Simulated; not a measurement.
**Charge state +1 of Zr_Si in SiO2 (P3_121)**

One charge state (+1) of a substitutional impurity in SiO2 (P3_121), run in a cell of 72 host atoms with 1 Si taken out and 1 Zr put in.

Main program and level: unnamed code; plane-wave PAW DFT, r2SCAN; relaxation and single points of a defect supercell at fixed charge in a uniform background.

## 1. Set-up

The cell holds 72 atoms: 23 Si, 48 O and 1 Zr. Its edges and angles: a = 9.842 Å, b = 9.842 Å, c = 10.833 Å, α = 90.0°, β = 90.0°, γ = 120.0°. It derives from SiO2 (space group P3_121). Nearest the centre at fractional (0.266, 0.266, 0.500): Zr10 at 0.00 Å, O9 at 1.61 Å, O14 at 1.61 Å, O16 at 1.62 Å, O4 at 1.62 Å, Si30 at 3.06 Å, Si38 at 3.06 Å, Si12 at 3.06 Å. The cell carries charge +1.

Coordinates:

```xyz
72
Lattice="9.8422 0.0000 0.0000 -4.9211 8.5236 0.0000 0.0000 0.0000 10.8331" Properties=species:S:1:pos:R:3 pbc="T T T"
Si    1.3066    2.2631    0.0000
Si   -1.1539    1.9987    3.6110
Si    2.3079    0.0000    1.8055
O     0.3072    1.7610    4.2497
O     0.7818    3.6474    0.6387
O    -1.0891    3.1152    2.4442
O     1.3715    1.1466    1.1668
O     3.2424    0.6144    2.9723
O     2.7678    2.5008    4.7778
Zr    1.3066    2.2631    5.4165
Si   -1.1539    1.9987    9.0276
Si    2.3079    0.0000    7.2220
O     0.3072    1.7610    9.6663
O     0.7818    3.6474    6.0552
O    -1.0891    3.1152    7.8608
O     1.3715    1.1466    6.5833
O     3.2424    0.6144    8.3889
O     2.7678    2.5008   10.1944
Si   -1.1539    6.5249    0.0000
Si   -3.6145    6.2605    3.6110
Si   -0.1527    4.2618    1.8055
O    -2.1533    6.0228    4.2497
O    -1.6787    7.9092    0.6387
O    -3.5496    7.3770    2.4442
O    -1.0891    5.4084    1.1668
O     0.7818    4.8762    2.9723
O     0.3072    6.7626    4.7778
Si   -1.1539    6.5249    5.4165
Si   -3.6145    6.2605    9.0276
Si   -0.1527    4.2618    7.2220
O    -2.1533    6.0228    9.6663
O    -1.6787    7.9092    6.0552
O    -3.5496    7.3770    7.8608
O    -1.0891    5.4084    6.5833
O     0.7818    4.8762    8.3889
O     0.3072    6.7626   10.1944
Si    6.2277    2.2631    0.0000
Si    3.7672    1.9987    3.6110
Si    7.2290    0.0000    1.8055
O     5.2283    1.7610    4.2497
O     5.7029    3.6474    0.6387
O     3.8320    3.1152    2.4442
O     6.2926    1.1466    1.1668
O     8.1635    0.6144    2.9723
O     7.6889    2.5008    4.7778
Si    6.2277    2.2631    5.4165
Si    3.7672    1.9987    9.0276
Si    7.2290    0.0000    7.2220
O     5.2283    1.7610    9.6663
O     5.7029    3.6474    6.0552
O     3.8320    3.1152    7.8608
O     6.2926    1.1466    6.5833
O     8.1635    0.6144    8.3889
O     7.6889    2.5008   10.1944
Si    3.7672    6.5249    0.0000
Si    1.3066    6.2605    3.6110
Si    4.7684    4.2618    1.8055
O     2.7678    6.0228    4.2497
O     3.2424    7.9092    0.6387
O     1.3715    7.3770    2.4442
O     3.8320    5.4084    1.1668
O     5.7029    4.8762    2.9723
O     5.2283    6.7626    4.7778
Si    3.7672    6.5249    5.4165
Si    1.3066    6.2605    9.0276
Si    4.7684    4.2618    7.2220
O     2.7678    6.0228    9.6663
O     3.2424    7.9092    6.0552
O     1.3715    7.3770    7.8608
O     3.8320    5.4084    6.5833
O     5.7029    4.8762    8.3889
O     5.2283    6.7626   10.1944
```

Known beforehand: the electronic dielectric constant, (2.49, 2.49, 2.52), and the static one, (4.64, 4.64, 4.86), computed on the host (DFPT, PBEsol, on the r2SCAN cell), and a cell off the functional's own equilibrium shifts the ionic part.

The cell's shortest repeat is 9.8 Å.

The run is spin-polarised, with the moment locked to 1 μB.

## 2. Relaxing the atoms, r2SCAN

Each atom starts 0.05 Å or so off its site in a random direction: a symmetric start keeps its symmetry, and would miss off-centre moves and Jahn–Teller distortions. Forces are taken at one point at (¼, ¼, ¼). The cell holds 1 electron fewer than the neutral one, with a uniform background that keeps it neutral on the whole. The electron count is odd, so at least one spin is unpaired; this run locks the moment at 1 μB.

A first try with fixed occupations did not converge (124 cycles in all, 6.3 min). This run has a Fermi–Dirac width of 0.01 eV.

Input file qp1_M1.relax_smeared/input.yaml:

```yaml
crystal:
  lattice:
    - [4.92110207, 0.0, 0.0]
    - [-2.46055103, 4.2617994, 0.0]
    - [0.0, 0.0, 5.41653476]
  atoms:
    - { symbol: Si, position: [0.53102872, 0.53102872, 0.0] }
    - { symbol: Si, position: [0.0, 0.46897128, 0.66666667] }
    - { symbol: Si, position: [0.46897128, 0.0, 0.33333333] }
    - { symbol: O, position: [0.26903805, 0.413213, 0.78458424] }
    - { symbol: O, position: [0.586787, 0.85582505, 0.11791757] }
    - { symbol: O, position: [0.14417495, 0.73096195, 0.4512509] }
    - { symbol: O, position: [0.413213, 0.26903805, 0.21541576] }
    - { symbol: O, position: [0.73096195, 0.14417495, 0.5487491] }
    - { symbol: O, position: [0.85582505, 0.586787, 0.88208243] }
  supercell: [2, 2, 2]
  defects: [{ substitution: { at: 9, symbol: Zr } }]
total_charge: 1
basis:
  ecutwfc: 500
  xc_grid: 2
hamiltonian:
  xc: r2scan
  pseudopotentials: { kind: paw, paw: { folder: soft_1 } }
kpoints:
  mp_grid: { grid: [1, 1, 1], shift: [0.25, 0.25, 0.25] }
magnetization:
  spin_polarized: true
  initial_magnetization: 1
  spin_locking: { lock_magnetization: hard }
scf:
  occupations: { method: fermi_dirac, width: 0.01 }
  max_iter: 80
output:
  forces: true
  charged_corrections: { epsilon: [2.49, 2.49, 2.52], static_epsilon: [4.64, 4.64, 4.86] }
relax:
  f_tol: 0.02
  max_steps: 80
  random_displacement: { amplitude: 0.05, seed: 8020 }
checkpoint:
  write: "../qp1_M1.relax_smeared.run"
  compress: false
  write_wavefunctions: true
  write_every: 100000
```

Run with:

```
dft run input.yaml --threads 4 --pin off --max-ram 15073MiB --backend cpu --events-out ev --progress --plain --runs-dir out
```

Numbers of over 12 decimals in the logs are rounded to 6 here.

The log of the run:

```text
[... repeated set-up lines and file paths are left out, and long positions are rounded to six places ...]
Warning: This run holds its total moment fixed (magnetization.spin_locking.lock_magnetization: hard) and mixes its density by anderson or broyden (scf.mixing.algorithm, typed or taken by auto). [...]
Engine: dft, aarch64-unknown-linux-gnu
Pseudopotentials: kind: paw
Pseudopotential: Si, paw, valence charge 4, recommended cutoff 500 eV (meta_gga), soft_1/Si.paw
Pseudopotential: O, paw, valence charge 6, recommended cutoff 500 eV (meta_gga), soft_1/O.paw
Pseudopotential: Zr, paw, valence charge 12, recommended cutoff 500 eV (meta_gga), soft_1/Zr.paw
Functional definition: r2SCAN
  parameter k0 = 0.174
  parameter k1 = 0.065
  parameter a1 = 4.9479
  exchange = r2scan_x(k0 = k0, k1 = k1, a1 = a1)
  correlation = r2scan_c
Crystal: 72 atoms, lattice volume = 908.797 Å³
Basis set: ecut = 500 eV, 23025 PW (Γ), exchange–correlation on 144×144×160 points (8 copies of the dense FFT grid, shifted against one another)
Bands: 268, of which v1, the nominal top of the filled ones, is band 196 counted from 1 (195 counted from 0)
Symmetry: 1 space group operations
k-points: 1
Non-local potential: Si, projectors of the file, l = 0: 2, l = 1: 2, l = 2: 1
Non-local potential: O, projectors of the file, l = 0: 2, l = 1: 2, l = 2: 1
Non-local potential: Zr, projectors of the file, l = 0: 3, l = 1: 2, l = 2: 2, l = 3: 1
PAW form: soft (Blöchl's): semilocal exchange-correlation on the pseudo side does not see the compensation charge
PAW frozen core: Si, regenerated for the run's functional (the file was generated under x = pbe(κ = 0.804, μ = 0.219515), c = pbe(β = 0.066725))
PAW frozen core: O, regenerated for the run's functional (the file was generated under x = pbe(κ = 0.804, μ = 0.219515), c = pbe(β = 0.066725))
PAW frozen core: Zr, regenerated for the run's functional (the file was generated under x = pbe(κ = 0.804, μ = 0.219515), c = pbe(β = 0.066725))
PAW one-centre angular grid: Si, 302 points (default); XC on 160 Gauss nodes
PAW one-centre angular grid: O, 302 points (default); XC on 160 Gauss nodes
PAW one-centre angular grid: Zr, 590 points (default); XC on 160 Gauss nodes
Initial density: superposition of atomic densities (chi_scale 0.1, normalization cell, long waves kept (reshape's long-wave potential 0.43 eV rms))
Starting moments: Σ|m| = 1 μB on 72 of 72 sites
Initial wavefunctions: pseudopotential atomic-orbital guess
Functional: x = r2scan, c = r2scan; τ floored in thin density (d = 2e-4 eV/Å³)
SCF iter   1: F=—  HF=-45929.513286 eV  |F-HF|=—  |Δ(HF+E_count)|=         —  Δρ=5.19e-2 (↑5.19e-2 ↓5.10e-2)  dr2=1.07e2  dr2_τ=3.23e0  dr2_m=4.24e-2  M=1.000 μB ∫|m|=1.017 μB  β_m=1.00  ethr=3.10e-3  ⟨swp⟩=6.0  Hψ=2398  notcnv=0  defer=78
preconditioner: auto → Kerker (q_TF=auto, 2.371 Å⁻¹)  [metal: Δε(μ)=0.008 eV  Ē_g=11.964 eV  σ=0.010 eV  W_gap=0.19  n_scr=212 (ndim 8)  ℏωp=20.9 eV  f_vac=0.004  D(μ)=53.24/eV (n_scr^D=538)]
spin=Collinear: Kerker preconditioning applied to the charge; magnetization (m = ρ↑ − ρ↓) channel mixes plain (no charge-response kernel on spin).
SCF iter   2: F=—  HF=-46095.785911 eV  |F-HF|=—  |Δ(HF+E_count)|=    1.66e2  Δρ=3.70e-2 (↑3.70e-2 ↓3.68e-2)  dr2=6.32e1  dr2_τ=2.23e-1  dr2_m=2.37e-3  M=1.000 μB ∫|m|=1.098 μB  β_m=1.00  ethr=3.10e-3  ⟨swp⟩=3.0  Hψ=1046  notcnv=0  defer=126  κ⁻¹=1.0e0(r=1)
SCF iter   3: F=—  HF=-46260.402577 eV  |F-HF|=—  |Δ(HF+E_count)|=    1.65e2  Δρ=1.64e-2 (↑1.64e-2 ↓1.63e-2)  dr2=1.46e1  dr2_τ=7.51e-2  dr2_m=2.74e-3  M=1.000 μB ∫|m|=1.194 μB  β_m=1.00  ethr=3.10e-3  ⟨swp⟩=4.0  Hψ=978  notcnv=0  defer=126  κ⁻¹=7.3e-2(r=2)
SCF iter   4: F=—  HF=-46262.813847 eV  |F-HF|=—  |Δ(HF+E_count)|=    2.41e0  Δρ=1.31e-2 (↑1.31e-2 ↓1.30e-2)  dr2=7.36e0  dr2_τ=6.22e-2  dr2_m=1.24e-3  M=1.000 μB ∫|m|=1.177 μB  β_m=1.00  ethr=3.10e-3  ⟨swp⟩=2.0  Hψ=890  notcnv=0  defer=136  κ⁻¹=9.8e-3(r=3)
SCF iter   5: F=—  HF=-46264.740525 eV  |F-HF|=—  |Δ(HF+E_count)|=    1.93e0  Δρ=5.50e-3 (↑5.50e-3 ↓5.22e-3)  dr2=2.34e0  dr2_τ=1.55e-2  dr2_m=1.36e-3  M=1.000 μB ∫|m|=1.131 μB  β_m=1.00  ethr=1.88e-3  ⟨swp⟩=2.0  Hψ=936  notcnv=0  defer=136  κ⁻¹=7.4e-4(r=4)
SCF iter   6: F=—  HF=-46259.991508 eV  |F-HF|=—  |Δ(HF+E_count)|=    4.75e0  Δρ=7.83e-3 (↑6.49e-3 ↓7.83e-3)  dr2=1.72e0  dr2_τ=2.50e-2  dr2_m=4.26e-2  M=1.000 μB ∫|m|=1.247 μB  β_m=1.00  ethr=5.99e-4  ⟨swp⟩=3.0  Hψ=981  notcnv=0  defer=136  κ⁻¹=4.5e-4(r=5)
SCF iter   7: F=—  HF=-46264.567453 eV  |F-HF|=—  |Δ(HF+E_count)|=         —  Δρ=2.87e-3 (↑1.95e-3 ↓2.87e-3)  dr2=3.31e-1  dr2_τ=1.88e-3  dr2_m=5.50e-3  M=1.000 μB ∫|m|=1.198 μB  β_m=1.00  ethr=4.40e-4  ⟨swp⟩=2.0  Hψ=936  notcnv=0  defer=136  κ⁻¹=4.5e-4(r=5)
SCF iter   8: F=—  HF=-46264.552589 eV  |F-HF|=—  |Δ(HF+E_count)|=   1.49e-2  Δρ=2.61e-3 (↑1.59e-3 ↓2.61e-3)  dr2=1.79e-1  dr2_τ=1.11e-3  dr2_m=5.06e-3  M=1.000 μB ∫|m|=1.180 μB  β_m=1.00  ethr=8.45e-5  ⟨swp⟩=2.0  Hψ=626  notcnv=0  defer=136  κ⁻¹=4.0e-4(r=6)
SCF iter   9: F=—  HF=-46264.613051 eV  |F-HF|=—  |Δ(HF+E_count)|=   6.05e-2  Δρ=1.04e-3 (↑1.04e-3 ↓1.02e-3)  dr2=3.60e-2  dr2_τ=4.44e-4  dr2_m=1.52e-3  M=1.000 μB ∫|m|=1.135 μB  β_m=1.00  ethr=4.58e-5  ⟨swp⟩=3.0  Hψ=942  notcnv=0  defer=136  κ⁻¹=1.5e-4(r=7)
SCF iter  10: F=—  HF=-46264.621340 eV  |F-HF|=—  |Δ(HF+E_count)|=   8.29e-3  Δρ=5.77e-4 (↑5.32e-4 ↓5.77e-4)  dr2=1.06e-2  dr2_τ=1.27e-4  dr2_m=2.32e-4  M=1.000 μB ∫|m|=1.140 μB  β_m=1.00  ethr=9.22e-6  ⟨swp⟩=2.0  Hψ=887  notcnv=0  defer=136  κ⁻¹=1.3e-4(r=8)
SCF iter  11: F=—  HF=-46264.627019 eV  |F-HF|=—  |Δ(HF+E_count)|=   5.68e-3  Δρ=3.13e-4 (↑2.83e-4 ↓3.13e-4)  dr2=2.28e-3  dr2_τ=3.20e-5  dr2_m=4.92e-5  M=1.000 μB ∫|m|=1.143 μB  β_m=1.00  ethr=2.71e-6  ⟨swp⟩=2.0  Hψ=934  notcnv=0  defer=136  κ⁻¹=2.0e-5(r=8)
SCF iter  12: F=—  HF=-46264.627800 eV  |F-HF|=—  |Δ(HF+E_count)|=   7.81e-4  Δρ=1.56e-4 (↑1.56e-4 ↓1.55e-4)  dr2=6.18e-4  dr2_τ=9.51e-6  dr2_m=1.70e-6  M=1.000 μB ∫|m|=1.140 μB  β_m=1.00  ethr=5.84e-7  ⟨swp⟩=2.0  Hψ=791  notcnv=0  defer=136  κ⁻¹=2.3e-5(r=8)
SCF iter  13: F=—  HF=-46264.628688 eV  |F-HF|=—  |Δ(HF+E_count)|=   8.88e-4  Δρ=6.95e-5 (↑6.13e-5 ↓6.95e-5)  dr2=9.19e-5  dr2_τ=1.82e-6  dr2_m=5.83e-6  M=1.000 μB ∫|m|=1.139 μB  β_m=1.00  ethr=1.58e-7  ⟨swp⟩=2.0  Hψ=920  notcnv=0  defer=136  κ⁻¹=6.0e-6(r=8)
SCF iter  14: F=—  HF=-46264.628818 eV  |F-HF|=—  |Δ(HF+E_count)|=   1.30e-4  Δρ=3.69e-5 (↑3.01e-5 ↓3.69e-5)  dr2=3.06e-5  dr2_τ=5.19e-7  dr2_m=9.96e-7  M=1.000 μB ∫|m|=1.139 μB  β_m=1.00  ethr=2.35e-8  ⟨swp⟩=2.0  Hψ=877  notcnv=0  defer=136  κ⁻¹=2.5e-6(r=8)
[...]
SCF iter  10: F=—  HF=-46281.126389 eV  |F-HF|=—  |Δ(HF+E_count)|=   2.26e-7  Δρ=2.85e-6 (↑1.93e-6 ↓2.85e-6)  dr2=3.47e-7  dr2_τ=2.01e-9  dr2_m=8.32e-9  M=1.000 μB ∫|m|=1.160 μB  β_m=1.00  ethr=1.61e-10  ⟨swp⟩=2.0  Hψ=771  notcnv=0  defer=126  κ⁻¹=1.9e-5(r=8)
SCF iter  11: F=—  HF=-46281.126389 eV  |F-HF|=—  |Δ(HF+E_count)|=   4.05e-9  Δρ=1.56e-6 (↑1.48e-6 ↓1.56e-6)  dr2=9.27e-8  dr2_τ=8.88e-10  dr2_m=4.62e-9  M=1.000 μB ∫|m|=1.160 μB  β_m=1.00  ethr=8.86e-11  ⟨swp⟩=2.0  Hψ=819  notcnv=0  defer=126  κ⁻¹=2.1e-5(r=8)
SCF iter  12: F=—  HF=-46281.126389 eV  |F-HF|=—  |Δ(HF+E_count)|=   4.53e-9  Δρ=1.11e-6 (↑8.41e-7 ↓1.11e-6)  dr2=3.70e-8  dr2_τ=3.11e-10  dr2_m=7.50e-10  M=1.000 μB ∫|m|=1.160 μB  β_m=1.00  ethr=2.37e-11  ⟨swp⟩=2.5  Hψ=897  notcnv=0  defer=126  κ⁻¹=1.1e-4(r=8)
SCF iter  13: F=—  HF=-46281.126389 eV  |F-HF|=—  |Δ(HF+E_count)|=   1.15e-8  Δρ=1.99e-6 (↑6.72e-7 ↓1.99e-6)  dr2=8.32e-8  dr2_τ=6.65e-10  dr2_m=5.32e-9  M=1.000 μB ∫|m|=1.160 μB  β_m=1.00  ethr=9.45e-12  ⟨swp⟩=1.5  Hψ=1391  notcnv=0  κ⁻¹=1.2e-4(r=8)
SCF iter  14: F=—  HF=-46281.126389 eV  |F-HF|=—  |Δ(HF+E_count)|=  4.00e-10  Δρ=1.27e-6 (↑5.02e-7 ↓1.27e-6)  dr2=4.64e-8  dr2_τ=2.40e-10  dr2_m=1.79e-9  M=1.000 μB ∫|m|=1.160 μB  β_m=1.00  ethr=9.45e-12  ⟨swp⟩=3.0  Hψ=975  notcnv=0  κ⁻¹=1.2e-4(r=8)
SCF iter  15: F=-46281.126389 eV  HF=-46281.126389 eV  |F-HF|=1.73e-9  |Δ(HF+E_count)|=  8.29e-10  Δρ=4.12e-7 (↑2.42e-7 ↓4.12e-7)  dr2=4.66e-9  dr2_τ=4.49e-11  dr2_m=2.23e-10  M=1.000 μB ∫|m|=1.160 μB  ethr=9.45e-12  ⟨swp⟩=3.0  Hψ=981  notcnv=0
SCF 11 converged in 15 iterations: F = -46281.126389 eV  dr2 = 4.66e-9
relax step  11: F+E_penalty+E_count = -46281.12638857 eV  Δ(F+E_penalty+E_count) = -9.163e-5 eV  max|allowed force component| = 1.184e-2 eV/Å  Δτ_max = 0.0038 Å  (15 SCF iters, accepted)
NSCF: frozen V_eff on 1 k-points
the band table was solved once a step of the walk had ended and its energy, with any forces and stress, was formed, with the checks that follow a solve (2481 applications of the Hamiltonian). They found nothing against the state; [...]
iter 1 solved again at ethr=1.32e-12 eV; its pass at ethr=3.10e-3 eV (dr2=5.17e-9 eV) is discarded
SCF iter   1: F=—  HF=-46281.126389 eV  |F-HF|=—  |Δ(HF+E_count)|=         —  Δρ=2.77e-7 (↑2.40e-7 ↓2.77e-7)  dr2=4.83e-9  dr2_τ=2.28e-11  dr2_m=5.46e-11  M=1.000 μB ∫|m|=1.160 μB  β_m=1.00  ethr=1.32e-12  ⟨swp⟩=2.0  Hψ=1876  notcnv=0
SCF iter   2: F=-46281.126389 eV  HF=-46281.126389 eV  |F-HF|=1.43e-9  |Δ(HF+E_count)|=  2.62e-10  Δρ=3.67e-7 (↑1.91e-7 ↓3.67e-7)  dr2=3.51e-9  dr2_τ=4.01e-11  dr2_m=1.87e-10  M=1.000 μB ∫|m|=1.160 μB  ethr=1.24e-12  ⟨swp⟩=1.0  Hψ=1082  notcnv=0
SCF 12 converged in 2 iterations: F = -46281.126389 eV  dr2 = 3.51e-9
NSCF: frozen V_eff on 1 k-points
the band table was solved once a step of the walk had ended and its energy, with any forces and stress, was formed, with the checks that follow a solve (1872 applications of the Hamiltonian). They found nothing against the state; [...]
SCF converged after 2 iterations
Stability not checked: this state was not tested for a lower state beside it, because the mixer in use, unlike msr1, does not test its closes by its own steps (another_mixer; see scf.mixing.algorithm and scf.lower_state_search)
Magnetization: 1.0000 μB (196.0000 up, 195.0000 down)
Absolute magnetization: 1.1602 μB (∫|ρ↑−ρ↓|, with the PAW one-centre terms)
Spin contamination: 0.0007 ħ² per cell (⟨S²⟩ above its minimum at these occupations)
Per-site moments (μB) at R_I (Å): [(-0.000598433, 0.667059), (-0.000769743, 0.661904), (-0.00042014, 0.664669), [... 69 left out ...]
Free energy (F): -46281.126389 eV
Harris-Foulkes:  -46281.126389 eV  (|F-HF|=1.43e-9)
Internal energy: -46281.110686 eV  (E = F + TS)
E sigma→0 (E₀):  -46281.118537 eV
Entropy (-TS):   -0.015703 eV (-0.218 meV/atom)
Fermi energy:    2.220467 (↑ 5.540538, ↓ 2.220443) eV
--- Per-component energies (eV) ---
  E_band       = -2058.601845
  E_kinetic    = 9652.709703
  E_local      = -24089.998347  (includes V_loc(G=0)·N_el)
  E_nonlocal   = 3041.464190
  E_hartree    = 8828.374724
  E_xc         = -4807.928236
  E_vxc        = -6360.194772  (∫ρ·V_xc dr)
  E_paw        = -22862.051901  (= ΣΔE_a)
  E_vpaw       = -2357.524658  (= ΣTr[D̂ρ^β])
  E_aug_tail   = 0.013471  (compensation charges beyond the density's cutoff)
  E_vtau       = 398.179103  (kinetic-family band-sum trace: ∫τ·v_τ [+ j·A + Jᵃ·Aᵃ] dr)
  E_ewald      = -16040.238412
  E_core_change = -3.455877  (= ΣΔE_core)
  E_smearing   = -0.015703  (= −TS)
  E_closure    = 0.000000  (closes the sum)
  E_deformation_potential = 12.140736  (in the stress; not in F)
  Σ components = -46281.126389   (vs F -46281.126389, Δ=0.00e0)
--- Forces (eV/Å), atoms counted from 1 ---
  atom   1  Si    -0.00187497    -0.00264996    -0.00268366
  atom   2  Si     0.00641817     0.00022922    -0.00279557
  [... 1 atom left out ...]
  atom   4  O     -0.00609993     0.00019178    -0.00256057
  [... 4 atoms left out ...]
  atom   9  O      0.00284485     0.00243864    -0.00055295
  atom  10  Zr     0.00194849     0.00213287    -0.00192520
  [... 1 atom left out ...]
  atom  12  Si     0.00218281     0.00058622     0.00365378
  [... 1 atom left out ...]
  atom  14  O     -0.00089411    -0.00548643     0.00100415
  [... 1 atom left out ...]
  atom  16  O     -0.00128933     0.00259526    -0.00195817
  [... 13 atoms left out ...]
  atom  30  Si     0.00036974     0.00532715    -0.00929607
  [... 1 atom left out ...]
  atom  32  O     -0.00010928     0.00209411    -0.00086962
  [... 5 atoms left out ...]
  atom  38  Si     0.01183583     0.00768129     0.00284184
  [... 34 atoms left out ...]
  max |Σ_I F_I| component: 9.91e-4 eV/Å
--- Charged-cell corrections in eV (Makov–Payne, q = +1.000 e, ε = [4.640, 4.640, 4.860]) ---
  F (periodic)     = -46281.126389  (uncorrected; the corrections below are reported, never added to it)
  E_corr1          = +0.447975  (monopole, q²α_M/2ε̄L, of the cell on which ε is isotropic)
  F Makov-Payne    = -46280.678414  (F + E_corr1; no measured alignment; for a localised charge, not one spread in a band: unchecked)
  no potential alignment in this run, which stands beside a crystal: run the host's input off dft write-host-input, and read the two finished runs by dft place-levels (neither reads a slab, a wire or a sheet, whose cell leaves a vacuum)
--- Band table (eV) ---
  k-point 0 ↑: bands = ["-45.7649", "-23.5792", "-23.5026", "-23.4887", [... 260 left out ...] "14.9705", "15.0221", "15.0426", "15.1001"]
  k-point 0 ↓: bands = ["-45.7701", "-23.5818", "-23.5058", "-23.4915", [... 260 left out ...] "14.9778", "15.0302", "15.0529", "15.1097"]
--- Relaxed structure (11 steps of the walk, 10 accepted, 0 SCFs on fresh bases) ---
  F+E_penalty+E_count = -46281.12638857 eV   max|allowed force component| = 1.184e-2 eV/Å
  atoms:
    - { symbol: Si, position: [0.272989, 0.273081, -0.000243] }
    - { symbol: Si, position: [-0.004774, 0.227860, 0.321184] }
    [... 1 atom left out ...]
    - { symbol: O, position: [0.133684, 0.198307, 0.366101] }
    [... 4 atoms left out ...]
    - { symbol: O, position: [0.479907, 0.311131, 0.434773] }
    - { symbol: Zr, position: [0.284537, 0.284324, 0.500695] }
    [... 1 atom left out ...]
    - { symbol: Si, position: [0.228197, -0.004942, 0.678332] }
    [... 1 atom left out ...]
    - { symbol: O, position: [0.309856, 0.479675, 0.563712] }
    [... 1 atom left out ...]
    - { symbol: O, position: [0.199305, 0.135060, 0.636225] }
    [... 13 atoms left out ...]
    - { symbol: Si, position: [0.229030, 0.522483, 0.674678] }
    [... 1 atom left out ...]
    - { symbol: O, position: [0.290025, 0.942458, 0.557931] }
    [... 5 atoms left out ...]
    - { symbol: Si, position: [0.521594, 0.229011, 0.324089] }
    [... 34 atoms left out ...]
```

It took 16 min on 4 threads of Arm Neoverse V1, shared host; peak memory 3.7 GiB; 64 min of CPU time.

Step by step:

| step | energy less that of the first step (eV) | largest force component (eV/Å) |
| --- | --- | --- |
| 1 | 0.0000 | 20.9133 |
| 2 | -12.4380 | 7.0753 |
| 3 | -15.8423 | 0.9658 |
| 4 | -16.4335 | 0.2776 |
| 5 | -16.4343 | 0.3443 |
| 6 | -16.4962 | 0.0567 |
| 7 | -16.4973 | 0.0359 |
| 8 | -16.4974 | 0.0306 |
| 9 | -16.4974 | 0.0330 |
| 10 | -16.4973 | 0.0289 |
| 11 | -16.4975 | 0.0118 |

Relaxation step 10 was tried and not accepted.

The atoms that moved most (Å, from the sites as typed, ahead of the random displacement, the mean shift of all atoms taken out):

| atom | dx | dy | dz | length |
| --- | --- | --- | --- | --- |
| O9 | 0.428 | 0.154 | -0.065 | 0.459 |
| O14 | -0.089 | 0.444 | 0.054 | 0.456 |
| O16 | -0.071 | 0.007 | 0.312 | 0.320 |
| O34 | -0.209 | 0.183 | 0.140 | 0.311 |
| O40 | 0.253 | -0.097 | -0.134 | 0.303 |
| O4 | 0.036 | -0.068 | -0.281 | 0.291 |
| O42 | 0.192 | -0.125 | -0.166 | 0.283 |
| O35 | -0.202 | 0.101 | 0.160 | 0.277 |

The largest force component ends at 0.0118 eV/Å, within the tolerance of 0.02 eV/Å. The energy fell by 16.50 eV, counted from the randomly displaced start.

Neighbours of Zr10 at the end:

| atom | distance (Å) |
| --- | --- |
| O14 | 1.935 |
| O9 | 1.942 |
| O16 | 1.946 |
| O4 | 1.947 |
| Si12 | 3.246 |
| Si2 | 3.258 |
| Si30 | 3.260 |
| Si38 | 3.267 |

(Part 1 of 2 ends here.)

[Logs are printed without paths, hosts, clocks, repeated set-up lines and the standing remarks that a program may print on its own settings, such as how far it seeks lower states.]

[Hosts, paths, dates, database ids (printed as entryN), source tags and the programs' standing remarks are cut or masked in the printed files.]

[A defect's name tells the site on which it was built; relaxed atoms can leave that site.]

[For some hosts the program warned that the k-mesh of the response run may be too coarse for force constants and the static dielectric constant; such warnings are not shown here.]
